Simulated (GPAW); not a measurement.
## A GW run on BaAlSiH (P3m1) in GPAW, with inputs changed

What do changed inputs do to GW on BaAlSiH (P3m1)?

Program: GPAW 26.7.0. Level of theory: LDA and many-body steps on it, plane waves. Results are calculated unless marked as measured.

Most raw output is cut from this account.

**1. Set-up**

It takes space group P3m1 (No. 156, trigonal). Conventional cell: a = 4.334 Å, b = 4.334 Å, c = 5.263 Å, α = 90.00°, β = 90.00°, γ = 120.00°. Nearest to Ba lie 3 H at 2.60 Å and 3 Si at 3.47 Å and 3 Al at 3.50 Å. Nearest to Al lie 1 H at 1.74 Å and 3 Si at 2.54 Å. Si has 3 Al at 2.54 Å and 3 H at 3.30 Å and 3 Ba at 3.47 Å nearest. Nearest to H lie 1 Al at 1.74 Å and 3 Ba at 2.60 Å. Farther neighbours are not listed.

As a file:

```cif
data_structure
_symmetry_space_group_name_H-M 'P3m1'
_symmetry_Int_Tables_number 156
_cell_length_a 4.3342
_cell_length_b 4.3342
_cell_length_c 5.2626
_cell_angle_alpha 90.000
_cell_angle_beta 90.000
_cell_angle_gamma 120.000
_cell_volume 85.62
loop_
_atom_site_label
_atom_site_type_symbol
_atom_site_symmetry_multiplicity
_atom_site_Wyckoff_symbol
_atom_site_fract_x
_atom_site_fract_y
_atom_site_fract_z
_atom_site_occupancy
Ba1 Ba 1 a 0.00000 0.00000 0.00044 1
Al1 Al 1 c 0.66667 0.33333 0.46525 1
Si1 Si 1 b 0.33333 0.66667 0.54231 1
H1 H 1 c 0.66667 0.33333 0.13491 1
```

The cell and positions are those that the Materials Project relaxed with its own functionals (PBE, PBE+U or r2SCAN), kept fixed. Spin-orbit coupling is left out unless a step names it.

**2. Base**

This step: GPAW 26.7.0; G0W0 on LDA, plane waves, PAW.

Now the one-shot GW correction: screening in the RPA, then the self-energy of the levels asked for.

The input, run.py:

```python
import json
import numpy as np
from gpaw.mpi import world
from gpaw.response.g0w0 import G0W0

gw = G0W0('full.gpw',
    filename='gw',
    kpts=[0, 1, 2],
    bands=(7, 11),
    ecut=48,
    nbands=64,
    integrate_gamma='WS',
    ppa=True)
gw.calculate()
res = {mode: {k: v for k, v in r.items() if k != 'sigma_eskwn'}
       for mode, r in gw.all_results.items()}

if world.rank == 0:
    with open('result.json', 'w') as f:
        json.dump(res, f, default=lambda x: x.tolist())
```

Launch:

```bash
$ mpirun -n 4 gpaw python run.py
```

It took 12 s on 4 MPI ranks of Arm Neoverse V1, shared host; peak memory 1.4 GiB; 46 s of CPU time.

This step gave:

```yaml
g0w0_gap_on_the_points_computed: 1.449 eV
least_direct_g0w0_gap_on_the_computed_points: 1.997 eV
z_at_the_valence_top: 0.7713
z_at_the_conduction_bottom: 0.7825
starting_gap_on_the_mesh: 1.067 eV
k_of_the_valence_top: 0, 0, 0.5
k_of_the_conduction_bottom: 0.3333, 0, 0
```

The gap on the mesh goes from 1.07 eV to 1.45 eV, a correction of +0.38 eV.

**3. Treatment of q = 0**

Changes to run.py since step 2:

```diff
@@ -9,5 +9,5 @@
     bands=(7, 11),
-    ecut=48,
-    nbands=64,
-    integrate_gamma='WS',
+    ecut=64,
+    nbands=99,
+    integrate_gamma='1BZ',
     ppa=True)
```

Launch:

```bash
$ mpirun -n 4 gpaw python run.py
```

Wall time 2.5 min (4 MPI ranks); peak memory 1.5 GiB; 10 min of CPU time.

This step gave:

```
G0W0 gap on the points computed              : 1.450 eV
least direct G0W0 gap on the computed points : 1.969 eV
Z at the valence top                         : 0.7669
Z at the conduction bottom                   : 0.7791
starting gap on the mesh                     : 1.067 eV
k of the valence top                         : 0, 0, 0.5
k of the conduction bottom                   : 0.3333, 0, 0
```

Against G0W0 in GPAW (3×3×2 mesh, 64 bands, screening to 48 eV, Godby-Needs plasmon pole), the gap moves by +0.001 eV.

**4. No empty band in the sums**

Changes to run.py since step 3:

```diff
@@ -10,4 +10,4 @@
     ecut=64,
-    nbands=99,
-    integrate_gamma='1BZ',
+    nbands=9,
+    integrate_gamma='WS',
     ppa=True)
```

Launch:

```bash
$ mpirun -n 4 gpaw python run.py
```

The job ended after 7.6 s (4 MPI ranks; peak memory 1.2 GiB; 30 s of CPU time).

The run ended normally, though the input holds a fault or crude settings.

The fault put into this input: no empty band in the sums.

**5. The runs together**

Times are wall times on 4 MPI ranks of Arm Neoverse V1, shared host, good to a factor of about two.

| run | mesh | bands | screening cutoff (eV) | DFT gap (eV) | gap on the mesh (eV) | direct (eV) | time |
| --- | --- | --- | --- | --- | --- | --- | --- |
| base | 3×3×2 | 64 | 48 | 1.067 | 1.449 | 1.997 | 12 s |
| treatment of q = 0 | 3×3×2 | 99 | 64 | 1.067 | 1.450 | 1.969 | 2.5 min |

**6. Results**

```
base               : 1.449 eV
treatment of q = 0 : 1.450 eV
known limits       : not at the basis limit; no spin-orbit coupling; coarse k mesh
```

What this shows: Treatment of q = 0: +0.001 eV against base (keys changed: ecut_chi, nbands and integrate_gamma; the shift is their joint effect). Bands and cutoff are finite, so the gap is not at the basis limit. The miss can reach some tenths of an eV and take either sign; the mesh is an error of its own. These stock PAW sets were not made for GW. In the G0W0 runs levels were corrected at 3 k points alone, so a gap called «on the mesh» is the least over those, and an edge elsewhere would be missed. A denser mesh or path gives a starting gap of 0.69 eV: the GW mesh misses a band edge, so its gaps are not the fundamental one. The 3×3×2 mesh is coarse for this cell, which bears on the long-range parts of exchange and screening. The many-body steps are scalar-relativistic: spin-orbit coupling is not in them.

[Paths, hosts, dates, memory and timing lines, banners, echoed tables and standing remarks are left out of the program output.]

[Logs are printed without paths, hosts, clocks, repeated set-up lines and the standing remarks that a program may print on its own settings, such as how far it seeks lower states.]

[Runs of the session that timed out or met a known fault of the program may be left out.]

[Hosts, paths, dates, database ids (printed as entryN), source tags and the programs' standing remarks are cut or masked in the printed files.]
